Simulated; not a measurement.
# Magnetic state of GdMgNi4 from several starts

Wanted: the moments of GdMgNi4 and the energy of each order that was tried.

Main program and level: unnamed code; PBEsol with U = 6 eV on Gd f; plane-wave spin-polarised DFT, collinear, default PAW files, self-consistent single point.

## Step 1: Starting point

Symmetry: F-43m, No. 216, cubic system. Conventional cell: a = 6.963 Å, b = 6.963 Å, c = 6.963 Å, α = 90.00°, β = 90.00°, γ = 90.00°. Nearest to Gd lie 12 Ni at 2.89 Å and 4 Mg at 3.02 Å. Mg has 12 Ni at 2.88 Å and 4 Gd at 3.02 Å nearest. Nearest to Ni lie 6 Ni at 2.43 to 2.49 Å and 3 Mg at 2.88 Å and 3 Gd at 2.89 Å. Farther neighbours are not listed.

As a file:

```cif
data_structure
_symmetry_space_group_name_H-M 'P 1'
_symmetry_Int_Tables_number 1
_cell_length_a 4.9235
_cell_length_b 4.9235
_cell_length_c 4.9235
_cell_angle_alpha 60.000
_cell_angle_beta 60.000
_cell_angle_gamma 60.000
_cell_volume 84.40
loop_
_atom_site_label
_atom_site_type_symbol
_atom_site_fract_x
_atom_site_fract_y
_atom_site_fract_z
_atom_site_occupancy
Gd1 Gd 0.00000 0.00000 0.00000 1
Mg2 Mg 0.75000 0.75000 0.75000 1
Ni3 Ni 0.37639 0.37639 0.37639 1
Ni4 Ni 0.87082 0.37639 0.37639 1
Ni5 Ni 0.37639 0.37639 0.87082 1
Ni6 Ni 0.37639 0.87082 0.37639 1
```

## Step 2: Run 1 (ferro +++++)

The density is converged from the given moments; the state reached depends on that start.

All moments start parallel, the simplest order.

Input file input.yaml:

```yaml
crystal:
  lattice:
    - [0.0, 3.4814687601, 3.4814687601]
    - [3.4814687601, 0.0, 3.4814687601]
    - [3.4814687601, 3.4814687601, 0.0]
  atoms:
    - { symbol: Gd, position: [0.0, 0.0, 0.0], spin: 7.0 }
    - { symbol: Mg, position: [0.75, 0.75, 0.75] }
    - { symbol: Ni, position: [0.37639294, 0.37639294, 0.37639294], spin: 1.0 }
    - { symbol: Ni, position: [0.87082117, 0.37639294, 0.37639294], spin: 1.0 }
    - { symbol: Ni, position: [0.37639294, 0.37639294, 0.87082117], spin: 1.0 }
    - { symbol: Ni, position: [0.37639294, 0.87082117, 0.37639294], spin: 1.0 }
magnetization:
  spin_polarized: true
kpoints:
  mp_grid: { grid: [8, 8, 8] }
hamiltonian:
  xc: pbesol
  hubbard: { sites: [{ species: Gd, l: f, u_eff: 6.0 }] }
scf:
  occupations: { method: fermi_dirac, width: 0.15 }
  lower_state_search: "off"
checkpoint:
  write: ground.run
  compress: false
  write_wavefunctions: false
  write_every: 100000
```

On the command line:

```
$ dft run input.yaml --threads 4 --pin off --max-ram 8192MiB --backend cpu --events-out ev --progress --plain --runs-dir out
```

Numbers of over 12 decimals in the logs are rounded to 6 here.

The program printed:

```text
Gd: projections on atomic orbitals take those of the free atom [Kr 4d10] 4f7 5s2 5p6 5d1 6s2, of charge +0.00 (hamiltonian.pseudopotentials.projection_atoms); the dataset's partial waves leave at most 2.5e-4 of an orbital's norm unspanned inside its sphere
Mg: projections on atomic orbitals take those of the free atom [He] 2s2 2p6 3s2, of charge +0.00 (hamiltonian.pseudopotentials.projection_atoms); the dataset's partial waves leave at most 2.0e-8 of an orbital's norm unspanned inside its sphere
Ni: projections on atomic orbitals take those of the free atom [Ne] 3s2 3p6 3d8 4s2, of charge +0.00 (hamiltonian.pseudopotentials.projection_atoms); the dataset's partial waves leave at most 1.6e-6 of an orbital's norm unspanned inside its sphere
band count auto-derived: 68, from the close of a first SCF at 67 (N_el = 100.0; filled up to band 50; 67 by the electrons, moments and atoms)
Engine: dft, aarch64-unknown-linux-gnu
Pseudopotentials: kind: paw
Pseudopotential: Gd, paw, valence charge 18, recommended cutoff 420 eV (normal), Gd.paw
Pseudopotential: Mg, paw, valence charge 10, recommended cutoff 420 eV (normal), Mg.paw
Pseudopotential: Ni, paw, valence charge 18, recommended cutoff 420 eV (normal), Ni.paw
Functional definition: PBEsol
  exchange = pbesol_x
  correlation = pbesol_c
Crystal: 6 atoms, lattice volume = 84.395 Å³
Basis set: ecut = 420 eV, 1639 PW (Γ)
Bands: 67, of which v1, the nominal top of the filled ones, is band 50 counted from 1 (49 counted from 0)
Symmetry: 24 space group operations
Space group: F-43m (ITA 216), of the structure as read, at distance tolerance 4.4e-5 Å
Magnetic group: BNS 216.74 (UNI 1576), of the structure as read, at distance tolerance 4.4e-5 Å
k-points: 29 of 512 (time reversal used)
Non-local potential: Gd, projectors of the file, l = 0: 3, l = 1: 2, l = 2: 2, l = 3: 3
Non-local potential: Mg, projectors of the file, l = 0: 3, l = 1: 2, l = 2: 1
Non-local potential: Ni, projectors of the file, l = 0: 3, l = 1: 2, l = 2: 3, l = 3: 1
PAW form: soft (Blöchl's): semilocal exchange-correlation on the pseudo side does not see the compensation charge
PAW frozen core: Gd, regenerated for the run's functional, and the local potential with it (the file was generated under x = pbe(κ = 0.804, μ = 0.219515), c = pbe(β = 0.066725))
PAW frozen core: Mg, regenerated for the run's functional, and the local potential with it (the file was generated under x = pbe(κ = 0.804, μ = 0.219515), c = pbe(β = 0.066725))
PAW frozen core: Ni, regenerated for the run's functional, and the local potential with it (the file was generated under x = pbe(κ = 0.804, μ = 0.219515), c = pbe(β = 0.066725))
PAW one-centre angular grid: Gd, 590 points (default); XC on 64 Gauss nodes
PAW one-centre angular grid: Mg, 110 points (default); XC on 64 Gauss nodes
PAW one-centre angular grid: Ni, 590 points (default); XC on 64 Gauss nodes
Initial density: superposition of atomic densities (chi_scale 0.1, normalization cell, long waves kept (reshape's long-wave potential 0.00 eV rms))
Starting moments: Σ|m| = 11 μB on 5 of 6 sites
Initial wavefunctions: pseudopotential atomic-orbital guess
Functional: x = pbesol(κ = 0.804, μ = 0.123457), c = pbesol(β = 0.046)
SCF iter   1: F=—  HF=-34359.227185 eV  |F-HF|=—  |Δ(HF+E_count)|=         —  Δρ=1.85e-1 (↑1.74e-1 ↓1.85e-1)  dr2=3.69e0  dr2_m=2.35e1  M=9.093 μB ∫|m|=9.129 μB  β_m=0.30  ethr=3.10e-3  ⟨swp⟩=5.8  Hψ=12421  notcnv=0  defer=17
preconditioner: auto → Kerker (q_TF=auto, 2.807 Å⁻¹)  [metal: Δε(μ)=0.013 eV  Ē_g=9.382 eV  σ=0.150 eV  W_gap=0.02  n_scr=26 (ndim 8)  ℏωp=30.8 eV  f_vac=0.000  D(μ)=5.56/eV (n_scr^D=58)]
spin=Collinear: Kerker preconditioning applied to the charge; magnetization (m = ρ↑ − ρ↓) channel mixes plain (no charge-response kernel on spin).
SCF iter   2: F=—  HF=-34360.392298 eV  |F-HF|=—  |Δ(HF+E_count)|=    1.17e0  Δρ=1.49e-1 (↑1.16e-1 ↓1.49e-1)  dr2=2.46e0  dr2_m=1.33e1  M=8.363 μB ∫|m|=8.440 μB  β_m=0.30  ethr=3.10e-3  ⟨swp⟩=2.2  Hψ=6844  notcnv=0  defer=122
SCF iter   3: F=—  HF=-34361.227510 eV  |F-HF|=—  |Δ(HF+E_count)|=   8.35e-1  Δρ=1.03e-1 (↑8.72e-2 ↓1.03e-1)  dr2=7.89e-1  dr2_m=6.89e0  M=8.248 μB ∫|m|=8.337 μB  β_m=0.30  ethr=2.46e-3  ⟨swp⟩=2.0  Hψ=4762  notcnv=0  defer=128
SCF iter   4: F=—  HF=-34361.624214 eV  |F-HF|=—  |Δ(HF+E_count)|=   3.97e-1  Δρ=7.35e-2 (↑6.91e-2 ↓7.35e-2)  dr2=2.31e-1  dr2_m=3.92e0  M=8.078 μB ∫|m|=8.177 μB  β_m=0.30  ethr=7.89e-4  ⟨swp⟩=2.4  Hψ=7173  notcnv=0  defer=130
SCF iter   5: F=—  HF=-34361.760813 eV  |F-HF|=—  |Δ(HF+E_count)|=   1.37e-1  Δρ=5.58e-2 (↑5.58e-2 ↓5.17e-2)  dr2=2.80e-2  dr2_m=2.22e0  M=7.959 μB ∫|m|=8.062 μB  β_m=0.30  ethr=2.31e-4  ⟨swp⟩=2.4  Hψ=6107  notcnv=0  defer=130
SCF iter   6: F=—  HF=-34361.952500 eV  |F-HF|=—  |Δ(HF+E_count)|=   1.92e-1  Δρ=4.26e-2 (↑4.26e-2 ↓3.61e-2)  dr2=6.75e-2  dr2_m=1.19e0  M=7.859 μB ∫|m|=7.963 μB  β_m=0.30  ethr=2.80e-5  ⟨swp⟩=2.4  Hψ=7929  notcnv=0  defer=129
SCF iter   7: F=—  HF=-34362.025681 eV  |F-HF|=—  |Δ(HF+E_count)|=   7.32e-2  Δρ=3.24e-2 (↑3.24e-2 ↓2.70e-2)  dr2=3.98e-2  dr2_m=6.78e-1  M=7.745 μB ∫|m|=7.849 μB  β_m=0.30  ethr=2.80e-5  ⟨swp⟩=2.0  Hψ=5420  notcnv=0  defer=124
SCF iter   8: F=—  HF=-34362.058870 eV  |F-HF|=—  |Δ(HF+E_count)|=   3.32e-2  Δρ=2.41e-2 (↑2.13e-2 ↓2.41e-2)  dr2=5.23e-3  dr2_m=3.99e-1  M=7.639 μB ∫|m|=7.739 μB  β_m=0.30  ethr=2.80e-5  ⟨swp⟩=2.1  Hψ=5786  notcnv=0  defer=121
Mixer restart at iter 8: flushing history
spin-set hold released at iteration 8 (site moments contracting): the magnetisation degrees of freedom join the quasi-Newton model from the next iteration; the mixer history was flushed
SCF iter   9: F=—  HF=-34362.084899 eV  |F-HF|=—  |Δ(HF+E_count)|=   2.60e-2  Δρ=1.88e-2 (↑1.71e-2 ↓1.88e-2)  dr2=1.89e-3  dr2_m=2.49e-1  M=7.559 μB ∫|m|=7.655 μB  β_m=0.64  ethr=5.23e-6  ⟨swp⟩=2.0  Hψ=5279  notcnv=0  defer=121
[...]
SCF iter  11: F=—  HF=-34362.145946 eV  |F-HF|=—  |Δ(HF+E_count)|=   1.25e-2  Δρ=1.11e-2 (↑1.11e-2 ↓2.57e-3)  dr2=1.03e-1  dr2_m=1.51e-2  M=7.145 μB ∫|m|=7.271 μB  β_m=0.90  ethr=1.89e-6  ⟨swp⟩=2.6  Hψ=8433  notcnv=0  defer=139
SCF iter  12: F=—  HF=-34362.153748 eV  |F-HF|=—  |Δ(HF+E_count)|=   7.80e-3  Δρ=7.55e-3 (↑4.19e-3 ↓7.55e-3)  dr2=6.69e-2  dr2_m=3.57e-3  M=7.026 μB ∫|m|=7.431 μB  β_m=0.70  ethr=1.89e-6  ⟨swp⟩=3.0  Hψ=9354  notcnv=0  defer=139
SCF iter  13: F=—  HF=-34362.140629 eV  |F-HF|=—  |Δ(HF+E_count)|=   1.31e-2  Δρ=8.37e-4 (↑8.37e-4 ↓3.66e-4)  dr2=4.16e-4  dr2_m=2.37e-4  M=6.943 μB ∫|m|=7.557 μB  β_m=0.77  ethr=1.89e-6  ⟨swp⟩=2.5  Hψ=8066  notcnv=0  defer=121
SCF iter  14: F=—  HF=-34362.140706 eV  |F-HF|=—  |Δ(HF+E_count)|=   7.69e-5  Δρ=3.33e-4 (↑1.08e-4 ↓3.33e-4)  dr2=7.32e-5  dr2_m=1.62e-5  M=6.922 μB ∫|m|=7.596 μB  β_m=0.89  ethr=4.16e-7  ⟨swp⟩=2.2  Hψ=5417  notcnv=0  defer=119
SCF iter  15: F=—  HF=-34362.140767 eV  |F-HF|=—  |Δ(HF+E_count)|=   6.14e-5  Δρ=3.04e-4 (↑2.24e-4 ↓3.04e-4)  dr2=1.57e-4  dr2_m=1.48e-6  M=6.918 μB ∫|m|=7.608 μB  β_m=0.84  ethr=7.32e-8  ⟨swp⟩=2.0  Hψ=4857  notcnv=0  defer=119
SCF iter  16: F=—  HF=-34362.140751 eV  |F-HF|=—  |Δ(HF+E_count)|=   1.58e-5  Δρ=2.98e-5 (↑2.98e-5 ↓1.00e-5)  dr2=3.97e-7  dr2_m=2.92e-7  M=6.916 μB ∫|m|=7.613 μB  β_m=0.92  ethr=7.32e-8  ⟨swp⟩=2.0  Hψ=4856  notcnv=0  defer=119
SCF iter  17: F=-34362.140752 eV  HF=-34362.140752 eV  |F-HF|=1.00e-7  |Δ(HF+E_count)|=   2.19e-7  Δρ=6.72e-6 (↑6.49e-6 ↓6.72e-6)  dr2=9.78e-8  dr2_m=2.62e-9  M=6.915 μB ∫|m|=7.614 μB  ethr=1.00e-10  ⟨swp⟩=8.7  Hψ=14534  notcnv=0
SCF 1, on 67 bands, converged in 17 iterations: F = -34362.140752 eV; the run's SCF on all bands comes behind
  greatest PAW one-centre occupation: 1.001 electrons in one spin orbital (limit 2), on the Ni atom at site 3 (counted from 0), in its partial waves of l = 1
The result of the SCF on 67 bands, without forces or a stress, told ahead of the SCF on all bands, whose result is the run's:
SCF converged after 17 iterations
Magnetization: 6.9151 μB (53.4575 up, 46.5425 down)
Absolute magnetization: 7.6148 μB (∫|ρ↑−ρ↓|, with the PAW one-centre terms)
Spin contamination: 0.4245 ħ² per cell (⟨S²⟩ above its minimum at these occupations)
Per-site moments (μB) at R_I (Å): [(7.054885, 1.191982), (0.010842, 1.189569), (-0.084532, 1.004164), (-0.084532, 1.004164), (-0.084532, 1.004164), (-0.084532, 1.004164)]
Free energy (F): -34362.140752 eV
Harris-Foulkes:  -34362.140752 eV  (|F-HF|=1.00e-7)
Internal energy: -34361.786224 eV  (E = F + TS)
E sigma→0 (E₀):  -34361.963488 eV
Entropy (-TS):   -0.354527 eV (-59.088 meV/atom)
Fermi energy:    15.640924 eV
--- Per-component energies (eV) ---
  E_band       = -1531.335077
  E_kinetic    = 1622.519809
  E_local      = -18965.360420  (includes V_loc(G=0)·N_el)
  E_nonlocal   = 2930.684233
  E_hartree    = 7931.544481
  E_xc         = -602.259399
  E_vxc        = -732.199825  (∫ρ·V_xc dr)
  E_hubbard    = 0.114843  (on-site DFT+U / exact-exchange correction)
  E_vhub       = -20.859809  (the Hubbard potential's part of the band-sum identity)
  E_paw        = -13008.348028  (= ΣΔE_a)
  E_vpaw       = -2229.257226  (= ΣTr[D̂ρ^β])
  E_aug_tail   = 0.001951  (compensation charges beyond the density's cutoff)
  E_ewald      = -14272.192883
  E_core_change = 1.509188  (= ΣΔE_core)
  E_smearing   = -0.354527  (= −TS)
  E_closure    = -0.000000  (closes the sum)
  Σ components = -34362.140752   (vs F -34362.140752, Δ=0.00e0)
--- Band table (eV; the first three rows and the last of 58) ---
  k-point 0 ↑: bands = [... 46 lower, 14.8257, 14.8257, 14.8257, 15.4867, 15.4867, 15.4867, 15.8140, 15.8140, ... 13 higher]
  k-point 1 ↑: bands = [... 46 lower, 14.8214, 14.8430, 14.8430, 15.1339, 15.1339, 15.1850, 15.8140, 15.8336, ... 13 higher]
  k-point 2 ↑: bands = [... 46 lower, 14.4352, 14.8109, 14.8437, 14.8437, 15.0385, 15.0385, 15.8140, 15.9903, ... 13 higher]
  k-point 28 ↓: bands = [... 46 lower, 15.4677, 15.6117, 17.5166, 18.4428, 18.6034, 19.1532, 19.5697, 19.6056, ... 13 higher]
Bands: 68, of which v1, the nominal top of the filled ones, is band 50 counted from 1 (49 counted from 0)
Initial density: handed on by an earlier stage of this run
Starting moments: Σ|m| = 11 μB on 5 of 6 sites; this step starts from the density that it was given
iter 1 solved again at ethr=1.59e-8 eV; its pass at ethr=3.10e-3 eV (dr2=1.59e-5 eV) is discarded
SCF iter   1: F=—  HF=-34362.140752 eV  |F-HF|=—  |Δ(HF+E_count)|=         —  Δρ=5.62e-6 (↑5.37e-6 ↓5.62e-6)  dr2=6.32e-8  dr2_m=2.90e-9  M=6.915 μB ∫|m|=7.614 μB  β_m=0.30  ethr=1.59e-8  ⟨swp⟩=4.0  Hψ=27728  notcnv=0
preconditioner: auto → Kerker (q_TF=auto, 2.807 Å⁻¹)  [metal: Δε(μ)=0.009 eV  Ē_g=10.035 eV  σ=0.150 eV  W_gap=0.02  n_scr=26 (ndim 8)  ℏωp=30.8 eV  f_vac=0.000  D(μ)=4.63/eV (n_scr^D=58)]
spin=Collinear: Kerker preconditioning applied to the charge; magnetization (m = ρ↑ − ρ↓) channel mixes plain (no charge-response kernel on spin).
SCF iter   2: F=-34362.140752 eV  HF=-34362.140752 eV  |F-HF|=3.12e-9  |Δ(HF+E_count)|=   2.81e-8  Δρ=2.61e-6 (↑1.85e-6 ↓2.61e-6)  dr2=4.57e-9  dr2_m=1.53e-9  M=6.915 μB ∫|m|=7.614 μB  ethr=6.32e-11  ⟨swp⟩=6.2  Hψ=13398  notcnv=0
SCF 2 converged in 2 iterations: F = -34362.140752 eV  dr2 = 4.57e-9
  greatest PAW one-centre occupation: 1.001 electrons in one spin orbital (limit 2), on the Ni atom at site 5 (counted from 0), in its partial waves of l = 1
SCF converged after 19 iterations (17 of them on 67 bands)
Magnetization: 6.9151 μB (53.4576 up, 46.5424 down)
Absolute magnetization: 7.6148 μB (∫|ρ↑−ρ↓|, with the PAW one-centre terms)
Spin contamination: 0.4245 ħ² per cell (⟨S²⟩ above its minimum at these occupations)
Per-site moments (μB) at R_I (Å): [(7.054883, 1.191982), (0.010843, 1.189569), (-0.084531, 1.004164), (-0.084531, 1.004164), (-0.084531, 1.004164), (-0.084531, 1.004164)]
Free energy (F): -34362.140752 eV
Harris-Foulkes:  -34362.140752 eV  (|F-HF|=3.12e-9)
Internal energy: -34361.786233 eV  (E = F + TS)
E sigma→0 (E₀):  -34361.963493 eV
Entropy (-TS):   -0.354518 eV (-59.086 meV/atom)
Fermi energy:    15.640854 eV
--- Per-component energies (eV) ---
  E_band       = -1531.340309
  E_kinetic    = 1622.518311
  E_local      = -18965.415971  (includes V_loc(G=0)·N_el)
  E_nonlocal   = 2930.699132
  E_hartree    = 7931.590754
  E_xc         = -602.257568
  E_vxc        = -732.197438  (∫ρ·V_xc dr)
  E_hubbard    = 0.114836  (on-site DFT+U / exact-exchange correction)
  E_vhub       = -20.859815  (the Hubbard potential's part of the band-sum identity)
  E_paw        = -13008.353986  (= ΣΔE_a)
  E_vpaw       = -2229.262244  (= ΣTr[D̂ρ^β])
  E_aug_tail   = 0.001951  (compensation charges beyond the density's cutoff)
  E_ewald      = -14272.192883
  E_core_change = 1.509188  (= ΣΔE_core)
  E_smearing   = -0.354518  (= −TS)
  E_closure    = -0.000000  (closes the sum)
  Σ components = -34362.140752   (vs F -34362.140752, Δ=0.00e0)
--- Band table (eV; the first three rows and the last of 58) ---
  k-point 0 ↑: bands = [... 46 lower, 14.8256, 14.8256, 14.8256, 15.4867, 15.4867, 15.4867, 15.8139, 15.8139, ... 14 higher]
  k-point 1 ↑: bands = [... 46 lower, 14.8213, 14.8429, 14.8429, 15.1338, 15.1338, 15.1850, 15.8139, 15.8335, ... 14 higher]
  k-point 2 ↑: bands = [... 46 lower, 14.4352, 14.8109, 14.8436, 14.8436, 15.0384, 15.0384, 15.8139, 15.9902, ... 14 higher]
  k-point 28 ↓: bands = [... 46 lower, 15.4676, 15.6117, 17.5166, 18.4428, 18.6034, 19.1533, 19.5698, 19.6057, ... 14 higher]
Occupation matrices written to <dir>
```

The job ended after 21 s (4 threads of Arm Neoverse V2, shared host; peak memory 0.62 GiB; 82 s of CPU time).

In the SCF lines HF is the Harris–Foulkes energy and dr2 the Hartree energy of the density residual, in eV; the loop may stop once dr2 is under the threshold and the program's other checks hold. Hψ counts applications of the Hamiltonian.

Site moment by atom:

| atom | site moment (μB) |
| --- | --- |
| Gd1 | 7.05 |
| Mg2 | 0.01 |
| Ni3 | -0.08 |
| Ni4 | -0.08 |
| Ni5 | -0.08 |
| Ni6 | -0.08 |

The run ends ferromagnetic, with moments up to 7.05 μB; some typed moments fell under 0.15 μB.

(Continued in part 2 of 2.)

[Logs and program files are shortened in this print: banners, set-up blocks, solver, clock and traceback lines can be left out without a mark of their own.]

[Logs are printed without paths, hosts, clocks, repeated set-up lines and the standing remarks that a program may print on its own settings, such as how far it seeks lower states.]

[Hosts, paths, dates, database ids (printed as entryN), source tags and the programs' standing remarks are cut or masked in the printed files.]

[Where a cell is said to come from a database of computed structures, the database is the Materials Project.]
